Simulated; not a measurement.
# Formation energy and levels of the complex V_K-I_Cl in KCl (Fm-3m)

Charge states of V_K-I_Cl in KCl (Fm-3m), set against the band edges. Model: a cell of 54 host atoms with 1 site emptied and I put on another atom's site.

Method: place-levels on PBEsol runs: charge-transition levels and formation energies with image-charge correction and potential alignment at the atomic sites.

In doubt: warnings of the run leave room for a lower electronic state (in some of the runs), so energies may not be the lowest and differences between runs may mislead.

### Step 1. Starting point

The cell holds 53 atoms: 26 K, 26 Cl and 1 I. Its edges and angles: a = 13.243 Å, b = 13.243 Å, c = 13.243 Å, α = 60.0°, β = 60.0°, γ = 60.0°. It derives from KCl (space group Fm-3m). Nearest the centre at fractional (0.583, 0.583, 0.417): I28 at 1.56 Å, K33 at 3.49 Å, K45 at 3.49 Å, Cl32 at 3.49 Å, K47 at 3.49 Å, Cl44 at 3.49 Å, K35 at 3.49 Å, Cl34 at 3.49 Å.

As a file:

```xyz
53
Lattice="0.0000 9.3644 9.3644 9.3644 0.0000 9.3644 9.3644 9.3644 0.0000" Properties=species:S:1:pos:R:3 pbc="T T T"
K     0.0000    0.0000    0.0000
Cl    3.1215    3.1215    3.1215
K     3.1215    3.1215    0.0000
Cl    6.2430    6.2430    3.1215
K     6.2430    6.2430    0.0000
Cl    9.3644    9.3644    3.1215
K     3.1215    0.0000    3.1215
Cl    6.2430    3.1215    6.2430
K     6.2430    3.1215    3.1215
Cl    9.3644    6.2430    6.2430
K     9.3644    6.2430    3.1215
Cl   12.4859    9.3644    6.2430
K     6.2430    0.0000    6.2430
Cl    9.3644    3.1215    9.3644
K     9.3644    3.1215    6.2430
Cl   12.4859    6.2430    9.3644
K    12.4859    6.2430    6.2430
Cl   15.6074    9.3644    9.3644
K     0.0000    3.1215    3.1215
Cl    3.1215    6.2430    6.2430
K     3.1215    6.2430    3.1215
Cl    6.2430    9.3644    6.2430
K     6.2430    9.3644    3.1215
Cl    9.3644   12.4859    6.2430
K     3.1215    3.1215    6.2430
Cl    6.2430    6.2430    9.3644
K     6.2430    6.2430    6.2430
I     9.3644    9.3644    9.3644
K     9.3644    9.3644    6.2430
Cl   12.4859   12.4859    9.3644
K     6.2430    3.1215    9.3644
Cl    9.3644    6.2430   12.4859
K     9.3644    6.2430    9.3644
Cl   12.4859    9.3644   12.4859
K    12.4859    9.3644    9.3644
Cl   15.6074   12.4859   12.4859
K     0.0000    6.2430    6.2430
Cl    3.1215    9.3644    9.3644
K     3.1215    9.3644    6.2430
Cl    6.2430   12.4859    9.3644
K     6.2430   12.4859    6.2430
Cl    9.3644   15.6074    9.3644
K     3.1215    6.2430    9.3644
Cl    6.2430    9.3644   12.4859
K     6.2430    9.3644    9.3644
Cl    9.3644   12.4859   12.4859
K     9.3644   12.4859    9.3644
Cl   12.4859   15.6074   12.4859
K     6.2430    6.2430   12.4859
Cl    9.3644    9.3644   15.6074
Cl   12.4859   12.4859   15.6074
K    12.4859   12.4859   12.4859
Cl   15.6074   15.6074   15.6074
```

Known beforehand: the electronic dielectric constant, 2.38, and the static one, 5.25, from a response run on this crystal (DFPT, PBEsol) at that run's own cell.

The cell's shortest repeat is 13.2 Å.

### Step 2. The runs of each charge state

A transition level is the Fermi level at which two charge states cost the same, so each charge needs its own total energy, at its own relaxed structure.

Each atom starts 0.05 Å or so off its site in a random direction: a symmetric start keeps its symmetry, and would miss off-centre moves and Jahn–Teller distortions. Forces are taken at one point at (¼, ¼, ¼). The cell holds 2 electrons more than the neutral one, with a uniform background that keeps it neutral on the whole. The electron count is odd, so at least one spin is unpaired; this run locks the moment at 1 μB.

The sampling was tested on the host first: at the k-points planned (1x1x1 shifted 0.25 0.25 0.25) its energy lies 0.001 eV an atom from the dense-mesh value, under the bound of 0.02 eV set for this test; that bounds the host's error, not the defect's.

One of the inputs; charge, spin and start change from state to state.

Input file qm2_M1.relax/input.yaml:

```yaml
crystal:
  lattice:
    - [0.0, 3.12148172, 3.12148172]
    - [3.12148172, 0.0, 3.12148172]
    - [3.12148172, 3.12148172, 0.0]
  atoms:
    - { symbol: K, position: [0.0, 0.0, 0.0] }
    - { symbol: Cl, position: [0.5, 0.5, 0.5] }
  supercell: [3, 3, 3]
  defects: [{ vacancy: 50 }, { substitution: { at: 27, symbol: I } }]
total_charge: -2
basis:
  ecutwfc: 420
  xc_grid: 2
hamiltonian:
  xc: pbesol
kpoints:
  mp_grid: { grid: [1, 1, 1], shift: [0.25, 0.25, 0.25] }
magnetization:
  spin_polarized: true
  initial_magnetization: 1
  spin_locking: { lock_magnetization: hard }
scf:
  occupations: { method: fixed }
  max_iter: 100
output:
  forces: true
  charged_corrections:
    epsilon: 2.38
    static_epsilon: 5.25
    defect_position: [0.583333, 0.583333, 0.416667]
relax:
  f_tol: 0.02
  max_steps: 80
  random_displacement: { amplitude: 0.05, seed: 754 }
checkpoint:
  write: "../qm2_M1.relax.run"
  compress: false
  write_wavefunctions: true
  write_every: 100000
```

Launch:

```sh
dft run input.yaml --threads 4 --pin off --max-ram 14131MiB --backend cpu --events-out ev --progress --plain --runs-dir out
```

The relaxed structure is kept and the sampling changed to a 2×2×2 shifted mesh.

The run of this state that the levels use, under PBEsol:

Input file qm2_M1.point/input.yaml:

```yaml
crystal:
  checkpoint: "../qm2_M1.relax.run"
  host: checkpoint
total_charge: -2
basis:
  ecutwfc: 420
  xc_grid: 2
hamiltonian:
  xc: pbesol
kpoints:
  mp_grid: { grid: [2, 2, 2], shift: [0.5, 0.5, 0.5] }
magnetization:
  spin_polarized: true
  initial_magnetization: 1
  spin_locking: { lock_magnetization: hard }
scf:
  occupations: { method: fermi_dirac, width: 0.01 }
  max_iter: 100
output:
  forces: true
  eigenvalues: true
  charged_corrections:
    epsilon: 2.38
    static_epsilon: 5.25
    defect_position: [0.583333, 0.583333, 0.416667]
  eigenstates: { localisation: true }
  populations: true
  efg: {}
checkpoint:
  read: "../qm2_M1.relax.run"
  write: "../qm2_M1.point.run"
  compress: false
  write_wavefunctions: false
  write_every: 100000
```

Relaxations under PBEsol at one point at (¼, ¼, ¼); times on 4 threads of Arm Neoverse V1, shared host:

```csv
charge,moment (μB),occupations,outcome,steps,largest displacement against the far atoms (Å),time
−2,1,fixed,converged,4,0.29,3.2 min
−1,0,fixed,converged,5,0.28,99 s
−1,2,fixed,not converged,6,-,11 min
−1,2,fermi-dirac,converged,18,2.40,19 min
0,1,fixed,not converged,-,-,5.2 min
0,1,fermi-dirac,converged,19,1.87,19 min
+1,0,fixed,not converged,-,-,1.8 min
+1,0,fermi-dirac,converged,22,2.65,11 min
+1,2,fixed,converged,16,2.71,22 min
```

Single points under PBEsol at a 2×2×2 shifted mesh; times on 4 threads of Arm Neoverse V1, shared host:

| charge | moment (μB) | occupations | outcome | time |
| --- | --- | --- | --- | --- |
| −2 | 1 | fermi-dirac | converged | 5.2 min |
| −1 | 0 | fermi-dirac | converged | 2.4 min |
| −1 | 2 | fermi-dirac | converged | 5.4 min |
| 0 | 1 | fermi-dirac | converged | 5.1 min |
| +1 | 0 | fermi-dirac | converged | 2.2 min |
| +1 | 2 | fermi-dirac | converged | 4.6 min |

Distances (Å) from the ideal centre to the nearest atoms after relaxation with PBEsol:

```csv
charge,moment (μB),1.,2.,3.,4.,5.,6.
−2,1,I 1.28,K 3.61,K 3.61,K 3.62,K 3.62,Cl 3.67
−1,0,I 1.29,K 3.61,K 3.61,K 3.62,K 3.62,Cl 3.68
−1,2,I 0.79,K 3.42,K 3.42,Cl 3.42,Cl 3.44,K 3.51
0,1,I 0.27,Cl 3.33,Cl 3.35,K 3.53,K 3.53,K 3.65
+1,0,I 1.04,Cl 2.84,Cl 2.84,K 3.59,K 3.60,K 3.74
+1,2,I 1.10,Cl 3.38,Cl 3.38,Cl 3.39,Cl 3.39,K 3.66
```

### Step 3. Levels against the band edges, PBEsol

A charged cell interacts with its images and the background, and its potential has another zero than the host's. place-levels removes the first by a point-charge model, screened by the static dielectric constant since the ions have relaxed around the charge, and the second by comparing potentials at atoms far from the defect.

The host is a run of the defect-free crystal in the same cutoffs, grids and k-points, so that basis and sampling errors cancel in part in the differences. The host is run in a cell of 2 atoms on a matching mesh. Its band edges are searched through the zone by a band path, so the gap is smaller than, or equal to, that on the mesh. Chemical potentials are energies per atom of K (bcc), Cl (Cl2 molecule) and I (solid I2 (Cmce)), run with the same functional and cutoff.

Input file levels.point.yaml:

```yaml
host:
  run: host.point.run
states: [qm2_M1.point.run, qm1.point.run, qm1_M2.point.run, q0_M1.point.run, qp1.point.run, qp1_M2.point.run]
geometry_from:
  qm2_M1.point.run: qm2_M1.relax.run
  qm1.point.run: qm1.relax.run
  qm1_M2.point.run: qm1_M2.relax_smeared.run
  q0_M1.point.run: q0_M1.relax_smeared.run
  qp1.point.run: qp1.relax_smeared.run
  qp1_M2.point.run: qp1_M2.relax.run
chemical_potentials:
  K:
    energy: -1516.029766
    dataset: <sha256 of the dataset>
  Cl:
    energy: -1060.711994
    dataset: "<sha256 of the dataset>"
  I:
    energy: -7432.288513
    dataset: <sha256 of the dataset>
epsilon: 2.38
static_epsilon: 5.25
vertical:
  - { from: qm2_M1.point.run, to: qm2_M1.point_neutral.run }
  - { from: qm1.point.run, to: qm1.point_neutral.run }
  - { from: qm1_M2.point.run, to: qm1_M2.point_neutral.run }
  - { from: qp1.point.run, to: qp1.point_neutral.run }
  - { from: qp1_M2.point.run, to: qp1_M2.point_neutral.run }
```

Launch:

```sh
dft place-levels levels.point.yaml -- --threads 4 --pin off --max-ram 14131MiB
```

Numbers of over 12 decimals in the logs are rounded to 6 here.

The log of the run:

```text
[... repeated set-up lines and file paths are left out, and long positions are rounded to six places ...]
(+1/0) 1.556 eV above the valence edge, 3.547 eV under the conduction edge; not on the lower envelope
(0/-1) 1.029 eV above the valence edge, 4.074 eV under the conduction edge; not on the lower envelope
(-1/-2) 5.156 eV above the valence edge (+6.285 eV without the band-filling correction), in the conduction band
(+1/-1) 1.292 eV above the valence edge, 3.811 eV under the conduction edge: charges between them are lowest nowhere
formation energy of charge +1: +4.373 eV with the Fermi level at the valence edge
formation energy of charge 0: +5.929 eV with the Fermi level at the valence edge
formation energy of charge -1: +6.958 eV with the Fermi level at the valence edge
formation energy of charge -2: +12.114 eV with the Fermi level at the valence edge
vertical -2 to 0: no energy, since no alignment is typed
  the change from vertical[0].from (qm2_M1.point.run) to vertical[0].to (qm2_M1.point_neutral.run): by its spins about the atoms it stands at 0.574 0.574 0.427, with an rms radius of about 3.6 Å (2.1 2.1 2.1 Å across the planes of the cell's vectors); [...]
vertical -1 to 0: no energy, since no alignment is typed
  the change from vertical[1].from (qm1.point.run) to vertical[1].to (qm1.point_neutral.run): by its potential at epsilon 2.38 it stands at 0.543 0.542 0.458, with an rms radius of about 3.9 Å (2.3 2.3 2.2 Å across the planes of the cell's vectors); [...]
vertical -1 to 0: no energy, since no alignment is typed
[...]
of states[0] (qm2_M1.point.run): it parts from the run at its places by a charge that spreads by about 2.1 Å along one vector (1.9 Å or more is wide), by the spins about the atoms, where the cell does not tell a trapped carrier from a band state. [...]
  of states[5] (qp1_M2.point.run): its alignment with the host at atomic sites is doubtful: the cell is too small to show whether the defect's potential has decayed: take a larger one; [...]
  of states[2] (qm1_M2.point.run): its alignment with the host at atomic sites is doubtful: the cell is too small to show whether the defect's potential has decayed: take a larger one; [...]
  of vertical[0].from (qm2_M1.point.run): its moments are held at its close (magnetization.spin_locking), by a field of 0.171 eV a Bohr magneton, and its energy and levels are of the state that this holds: a run that lets them go can end lower; [...]
  vertical[0].to (qm2_M1.point_neutral.run): levels filled in part (TS 0.008 eV): its energy is of no whole electron's
  of vertical[1].from (qm1.point.run): it parts from the run at its places by a charge that spreads by about 2.3 Å along one vector (1.9 Å or more is wide), by its potential at epsilon 2.38, taken for that of held ions (one typed too small widens it), where [...]
  vertical[1].to (qm1.point_neutral.run): levels filled in part (TS 0.008 eV): its energy is of no whole electron's
  of vertical[2].from (qm1_M2.point.run): its moments are held at its close (magnetization.spin_locking), by a field of 1.529 eV a Bohr magneton, and its energy and levels are of the state that this holds: a run that lets them go can end lower; [...]
  of vertical[2].to (qm1_M2.point_neutral.run): it set out from the moments of a save, which an earlier run chose (saved_moments_taken)
  of vertical[4].from (qp1_M2.point.run): stability_check_not_made; of the run under geometry_from: earlier_solves_read_negative
  vertical[4].to (qp1_M2.point_neutral.run): levels filled in part (TS 0.013 eV): its energy is of no whole electron's
  of vertical[4].to (qp1_M2.point_neutral.run): it set out from the moments of a save, which an earlier run chose (saved_moments_taken)
```

Run time: 0.73 s. Hardware: 4 threads of Arm Neoverse V1, shared host.

Levels between the charges placed, in eV above the valence top:

```csv
,gap (eV),(+1/0),(0/−1),(−1/−2)
PBEsol,5.10,1.56,1.03,5.16
```

Corrections by state:

| charge | moment (μB) | image terms and alignment (eV) | band filling (eV) | ε used | over the lowest of its charge, as the program ranks them, band filling apart (eV) |
| --- | --- | --- | --- | --- | --- |
| +1 | 0.0 | 0.292 | - | 5.25 | 0.000 |
| 0 | 1.0 | 0.000 | - | - | 0.000 |
| −1 | 0.0 | 0.339 | - | 5.25 | 0.000 |
| −2 | 1.0 | 1.110 | -1.129 | 5.25 | 0.000 |
| +1 | 2.0 | 0.304 | - | 5.25 | 0.665 |
| −1 | 2.0 | 0.325 | - | 5.25 | 4.329 |

The charged structures listed were also run neutral, and place-levels reads from each pair, by the potential or the spins, how wide the charge is by which they differ; that can be the carrier of either run.

```
charge  rms radius (Å)  spread where it is widest against the cell (Å)  wide from (Å)  reading
    +1             2.5                                            1.45           1.87   narrow
    −1             3.9                                            2.26           1.87     wide
    −2             3.6                                            2.10           1.87     wide
```

The neutral runs of these pairs need not share the spin of the lowest neutral state, and very wide values only mean spread over the cell.

From the program's caveats on the states, each cut to its opening words:

- charge +1, 0 (1 μB), −1, −2 (1 μB), +1 (2 μB), −1 (2 μB): its alignment with the host at atomic sites is doubtful: the cell is too small to show whether the defect's potential has decayed: take a larger one
- charge +1: the far atoms show a dipole or second moment of the defect's charge, for which the correction takes or leaves out 0.87 eV: further moments aren't read, and the [...]
- charge 0 (1 μB): the far atoms show a dipole or second moment of the defect's charge, for which the correction takes or leaves out 0.649 eV: further moments aren't read, and [...]
- charge −1: it parts from the run at its places by a charge that spreads by about 2.3 Å along one vector (1.9 Å or more is wide), by its potential at epsilon 2.38, taken [...]
- charge −1: the far atoms show a dipole or second moment of the defect's charge, for which the correction takes or leaves out 0.616 eV: further moments aren't read, and [...]
- charge −2 (1 μB): it parts from the run at its places by a charge that spreads by about 2.1 Å along one vector (1.9 Å or more is wide), by the spins about the atoms, where the [...]
- charge −2 (1 μB): a band-filling correction moves a carrier to the host's band edge, which changes its energy by -1.129 eV
- charge −2 (1 μB): the far atoms show a dipole or second moment of the defect's charge, for which the correction takes or leaves out 0.514 eV: further moments aren't read, and [...]
- charge −2 (1 μB): its moments are held at its close (magnetization.spin_locking), by a field of 0.171 eV a Bohr magneton, and its energy and levels are of the state that this [...]
- charge +1 (2 μB): the far atoms show a dipole or second moment of the defect's charge, for which the correction takes or leaves out 0.615 eV: further moments aren't read, and [...]
- charge +1 (2 μB): flagged: stability check not made
- charge −1 (2 μB): the far atoms show a dipole or second moment of the defect's charge, for which the correction takes or leaves out 0.373 eV: further moments aren't read, and [...]
- charge −1 (2 μB): its moments are held at its close (magnetization.spin_locking), by a field of 1.529 eV a Bohr magneton, and its energy and levels are of the state that this [...]

The host's formation energy from the elements is -2.000 eV per atom; it sets how far the chemical potentials can move.

Limit set by the element alone; other compounds of these elements are not counted. Chemical potentials from the elements' reference states: Cl 0.00 eV, K -4.00 eV, I 0.00 eV. Formation energy by charge state (Cl-rich; gap 5.10 eV):

| charge | at valence top (eV) | at conduction bottom (eV) | correction included (eV) |
| --- | --- | --- | --- |
| +1 | 0.37 | 5.48 | 0.29 |
| 0 | 1.93 | 1.93 | 0.00 |
| −1 | 2.96 | -2.14 | 0.34 |
| −2 | 8.11 | -2.09 | -0.02 |

(Fermi level (eV), lowest formation energy (eV)): (0.00, 0.37), (0.46, 0.84), (0.93, 1.30), (1.39, 1.57), (1.85, 1.10), (2.32, 0.64), (2.79, 0.17), (3.25, -0.29), (3.71, -0.75), (4.18, -1.22), (4.64, -1.68), (5.10, -2.14)

Limit set by the element alone; other compounds of these elements are not counted. Chemical potentials from the elements' reference states: K 0.00 eV, Cl -4.00 eV, I 0.00 eV. Formation energy by charge state (K-rich; gap 5.10 eV):

```
charge  at valence top (eV)  at conduction bottom (eV)  correction included (eV)
    +1                 0.37                       5.48                      0.29
     0                 1.93                       1.93                      0.00
    −1                 2.96                      -2.14                      0.34
    −2                 8.11                      -2.09                     -0.02
```

Fermi level (eV), lowest formation energy (eV) and a bar from the least value:
```
     0.00       0.37 ####################
     0.46       0.84 ########################
     0.93       1.30 ############################
     1.39       1.57 ##############################
     1.85       1.10 ##########################
     2.32       0.64 #######################
     2.79       0.17 ###################
     3.25      -0.29 ###############
     3.71      -0.75 ###########
     4.18      -1.22 #######
     4.64      -1.68 ####
     5.10      -2.14
```

### Step 4. Results

| Item | Value |
| --- | --- |
| gap of the host | 5.10 eV (PBEsol) |
| level (plus 1/0) | 1.56 eV above the valence top, not a change between lowest states |
| level (0/minus 1) | 1.03 eV above the valence top, not a change between lowest states |
| level (minus 1/minus 2) | 5.16 eV above the valence top, past the conduction bottom (6.29 eV above the valence top without the band-filling term) |
| level (plus 1/minus 1) | 1.29 eV above the valence top |
| lowest of the charges placed, just above the valence top (0.02 eV) | +1 |
| lowest of the charges placed, just below the conduction bottom (0.02 eV) | −1 |
| lowest formation energy at mid-gap of the charges run, Cl-rich | 0.41 eV |
| lowest formation energy at mid-gap of the charges run, K-rich | 0.41 eV |

**Reading.** Of the charges placed (−2, −1, 0 and +1), the lowest changes at 1.29 eV (+1/−1) above the valence top, in a gap of 5.10 eV. (+1/−1) passes over charge 0, which lies 0.26 eV above the two there; a lower structure or spin state of it, if missed, would change that. Charges above +1 were not placed, so these runs say nothing of levels that involve them. States placed: +1 at 0 μB and 2 μB; 0 at 1 μB; −1 at 0 μB and 2 μB; −2 at 1 μB. Other spin states or structures, where not listed, weren't placed. The program finds carriers beyond a band edge of the host and adds a band-filling term at charge −2 (-1.13 eV); steps to such a charge show no bound level, and a defect level inside a band would be read the same way. I is taken at its element; compounds, which aren't counted here, bound the chemical potentials and would shift these formation energies. The program doubts the alignment of potentials for at least one state, a sign that the cell is small. Keep in mind: PBEsol makes the gap too small and tends to spread out bound carriers; where a gas molecule sets a chemical potential or the host's formation energy, its binding is uncorrected; spin–orbit coupling, which can matter with heavy atoms, is left out.

[Logs are printed without paths, hosts, clocks, repeated set-up lines and the standing remarks that a program may print on its own settings, such as how far it seeks lower states.]

[Hosts, paths, dates, database ids (printed as entryN), source tags and the programs' standing remarks are cut or masked in the printed files.]

[Where a table of states has a column of steps, it counts the stored structures, which are thinned; the runs took as many ionic steps or more.]

[A defect's name tells the site on which it was built; relaxed atoms can leave that site.]

[For some hosts the program warned that the k-mesh of the response run may be too coarse for force constants and the static dielectric constant; such warnings are not shown here.]
